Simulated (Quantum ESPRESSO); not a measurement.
# Angle-resolved view of monolayer T-ZrS2, part 2 of 2

Wanted: the bands by layer, the work function or ionisation potential, and valence spectra of monolayer T-ZrS2.

Quantum ESPRESSO 7.5; DFT, PBEsol, plane waves, ultrasoft GBRV pseudopotentials, scalar-relativistic (the session's first sound run).

So far, gap on the k-mesh (eV): step 2 (relaxing the atoms) 1.03; step 3 (self-consistent run) 1.04.

**5. Bands by layer (continued)**

States with weight above 0.08 nearest the zero at K of the zone, within the window kept, -4.4 to 4.9 eV (levels that the program groups as degenerate share a row):

| E (eV) | weight, total | weight, top | weight, middle |
| --- | --- | --- | --- |
| -3.37 | 2.00 | 0.53 | 0.36 |
| -3.21 | 1.00 | 0.31 | 0.13 |
| -1.89 | 2.00 | 0.54 | 0.56 |
| -1.63 | 1.00 | 0.38 | 0.05 |
| 2.39 | 1.00 | 0.09 | 0.51 |
| 3.18 | 2.00 | 0.27 | 1.05 |

States with weight above 0.08 nearest the zero at Γ of the zone, within the window kept, -4.4 to 4.9 eV (levels that the program groups as degenerate share a row):

| E (eV) | weight, total | weight, top | weight, middle |
| --- | --- | --- | --- |
| -3.89 | 1.00 | 0.25 | 0.41 |
| -2.70 | 2.00 | 0.45 | 0.72 |
| -0.92 | 1.00 | 0.30 | 0.20 |
| 0.00 | 2.00 | 0.79 | 0.13 |
| 1.63 | 2.00 | 0.21 | 1.14 |
| 2.57 | 1.00 | 0.28 | 0.24 |

States with weight above 0.08 nearest the zero at M of the zone, within the window kept, -4.4 to 4.9 eV (levels that the program groups as degenerate share a row):

| E (eV) | weight, total | weight, top | weight, middle |
| --- | --- | --- | --- |
| -4.42 | 1.00 | 0.25 | 0.23 |
| -2.84 | 1.00 | 0.33 | 0.13 |
| -2.49 | 1.00 | 0.25 | 0.17 |
| -2.36 | 1.00 | 0.27 | 0.28 |
| -1.22 | 1.00 | 0.30 | 0.20 |
| -0.95 | 1.00 | 0.33 | 0.10 |
| 1.04 | 1.00 | 0.21 | 0.29 |
| 3.46 | 1.00 | 0.02 | 0.80 |
| 3.79 | 1.00 | 0.05 | 0.64 |

**6. With spin–orbit coupling: self-consistent run**

This step: DFT, PBEsol, plane waves, norm-conserving PseudoDojo pseudopotentials, with spin-orbit coupling (Quantum ESPRESSO 7.5).

Spin–orbit coupling splits and shifts levels of heavy atoms, so the bands are solved again with spinors.

Contents of scf.in:

```
&control
  calculation = 'scf'
  prefix = 'pes'
  outdir = './tmp'
  pseudo_dir = './pp'
  tprnfor = .true.
/
&system
  ibrav = 0
  nat = 3
  ntyp = 2
  ecutwfc = 66.0
  ecutrho = 264.0
  occupations = 'smearing'
  nbnd = 40
  smearing = 'fd'
  degauss = 0.00147
  noncolin = .true.
  lspinorb = .true.
/
&electrons
  conv_thr = 1.8e-08
  mixing_beta = 0.3
  electron_maxstep = 120
  mixing_mode = 'local-TF'
/
ATOMIC_SPECIES
S 32.0600 S.upf
Zr 91.2240 Zr.upf
CELL_PARAMETERS angstrom
 3.629999010 0.000000000 0.000000000
 -1.814999510 3.143669900 0.000000000
 0.000000000 0.000000000 17.915638700
ATOMIC_POSITIONS crystal
S 0.333333330 0.666666670 0.580689330
Zr 0.000000000 0.000000000 0.500000000
S 0.666666670 0.333333330 0.419310670
K_POINTS automatic
12 12 1 0 0 0
```

Command:

```sh
$ OMP_NUM_THREADS=1 mpirun -n 4 pw.x -nk 4 -in scf.in > scf.out
```

It took 7.3 min on 4 MPI ranks of Intel Xeon at 2.50GHz (Skylake/Cascade Lake), shared host; 29 min of CPU time.

Numbers from this step:

| Item | Value |
| --- | --- |
| free energy | -1981.0232 eV |
| Fermi energy | -1.466 eV |
| gap on the k-mesh | 0.9921 eV |

**7. With spin–orbit coupling: planar potential**

Contents of pp.in:

```
&inputpp
  prefix = 'pes'
  outdir = './tmp'
  filplot = 'v.dat'
  plot_num = 11
/
```

Contents of average.in:

```
1
v.dat
1.0
400
3
3.779
```

Command:

```sh
$ OMP_NUM_THREADS=1 pp.x -in pp.in > pp.out
$ OMP_NUM_THREADS=1 average.x < average.in > average.out
```

Run time: 4.7 s. Hardware: 1 MPI rank.

This step gave:

- ionisation potential, upper face: 6.330 eV
- upper vacuum level less the lowest empty level (Kohn–Sham affinity): 5.338 eV
- ionisation potential, lower face: 6.330 eV

From the valence-band maximum. Planar mean, electrostatic potential against z:

| z (Å) | planar mean, electrostatic potential (eV) |
| --- | --- |
| 0.0 | 6.33 |
| 0.5 | 6.33 |
| 1.0 | 6.33 |
| 1.5 | 6.33 |
| 2.0 | 6.33 |
| 2.5 | 6.33 |
| 3.0 | 6.33 |
| 3.5 | 6.33 |
| 4.0 | 6.33 |
| 4.5 | 6.33 |
| 5.0 | 6.32 |
| 5.5 | 6.26 |
| 6.0 | 6.01 |
| 6.5 | 4.70 |
| 7.0 | -1.10 |
| 7.5 | -9.40 |
| 8.0 | -6.16 |
| 8.5 | -11.2 |
| 9.0 | -20.4 |
| 9.5 | -9.02 |
| 10.0 | -6.92 |
| 10.5 | -8.76 |
| 11.0 | 0.448 |
| 11.5 | 5.09 |
| 12.0 | 6.08 |
| 12.5 | 6.28 |
| 13.0 | 6.32 |
| 13.5 | 6.33 |
| 14.0 | 6.33 |
| 14.5 | 6.33 |
| 15.0 | 6.33 |
| 15.5 | 6.33 |
| 16.0 | 6.33 |
| 16.5 | 6.33 |
| 17.0 | 6.33 |
| 17.5 | 6.33 |

**8. With spin–orbit coupling**

The bands are solved at chosen points on the fixed potential.

Contents of bands.in:

```
&control
  calculation = 'bands'
  prefix = 'pes'
  outdir = './tmp'
  pseudo_dir = './pp'
  verbosity = 'high'
/
&system
  ibrav = 0
  nat = 3
  ntyp = 2
  ecutwfc = 66.0
  ecutrho = 264.0
  occupations = 'smearing'
  nbnd = 40
  smearing = 'fd'
  degauss = 0.00147
  noncolin = .true.
  lspinorb = .true.
/
&electrons
  conv_thr = 1.8e-08
  mixing_beta = 0.3
  electron_maxstep = 120
  mixing_mode = 'local-TF'
  diago_full_acc = .true.
/
ATOMIC_SPECIES
S 32.0600 S.upf
Zr 91.2240 Zr.upf
CELL_PARAMETERS angstrom
 3.629999010 0.000000000 0.000000000
 -1.814999510 3.143669900 0.000000000
 0.000000000 0.000000000 17.915638700
ATOMIC_POSITIONS crystal
S 0.333333330 0.666666670 0.580689330
Zr 0.000000000 0.000000000 0.500000000
S 0.666666670 0.333333330 0.419310670
K_POINTS crystal
61
 0.33333333 0.33333333 0.00000000 1
 0.31666667 0.31666667 0.00000000 1
 0.30000000 0.30000000 0.00000000 1
 0.28333333 0.28333333 0.00000000 1
 0.26666667 0.26666667 0.00000000 1
 0.25000000 0.25000000 0.00000000 1
 ! [... 53 more points ...]
 0.34166667 0.31666667 0.00000000 1
 0.33333333 0.33333333 0.00000000 1
```

Command:

```sh
$ OMP_NUM_THREADS=1 mpirun -n 4 pw.x -nk 4 -in bands.in > bands.out
```

Wall time 12 min (4 MPI ranks).

This step gave:

* gap on the path: 0.9921 eV
* least direct gap on the path: 1.574 eV
* valence top on path: 7.00e-4 eV

Electronic bands along the path, in eV, zero at the valence-band maximum; v1 is the highest filled band, c1 the lowest empty one:

| point | v4 | v3 | v2 | v1 | c1 | c2 | c3 | c4 |
| --- | --- | --- | --- | --- | --- | --- | --- | --- |
| K | -1.94 | -1.94 | -1.68 | -1.68 | 2.34 | 2.34 | 3.10 | 3.10 |
| halfway | -1.65 | -1.65 | -0.57 | -0.57 | 2.00 | 2.00 | 2.29 | 2.29 |
| Γ | -0.08 | -0.08 | 0.00 | 0.00 | 1.57 | 1.57 | 1.58 | 1.58 |
| halfway | -0.94 | -0.94 | -0.54 | -0.54 | 1.37 | 1.37 | 2.81 | 2.81 |
| M | -1.27 | -1.27 | -0.99 | -0.99 | 0.99 | 0.99 | 3.40 | 3.40 |
| halfway | -1.90 | -1.90 | -1.33 | -1.33 | 1.73 | 1.73 | 3.31 | 3.31 |
| K | -1.94 | -1.94 | -1.68 | -1.68 | 2.34 | 2.34 | 3.10 | 3.10 |

The path shows an indirect gap of 0.99 eV (valence top at Γ, conduction bottom at M). The least direct gap is 1.57 eV.

**9. What came out**

```yaml
ionisation_potential: 6.38 eV
electron_affinity_kohn_sham: 5.34 eV
```

**Reading.** The valence top of monolayer T-ZrS2 lies 6.38 eV below the vacuum and the lowest empty level 5.34 eV without spin–orbit coupling (6.33 and 5.34 eV with it). The gap on the path is indirect, from Γ to M; with spin–orbit coupling it is indirect, from Γ to M, 0.99 eV. The in-plane lattice is the parent's, not this functional's own, and band edges are sensitive to such strain. The affinity uses the Kohn–Sham gap, which is too small, so the true affinity is lower and the true ionisation potential usually higher.

[Logs are printed without paths, hosts, clocks, repeated set-up lines and the standing remarks that a program may print on its own settings, such as how far it seeks lower states.]

[Hosts, paths, dates, database ids (printed as entryN), source tags and the programs' standing remarks are cut or masked in the printed files.]

[Maps of the electrostatic potential energy from the unnamed code leave out the sawtooth potential of an applied field or a dipole correction, so their vacuum need not be flat; work functions include it.]
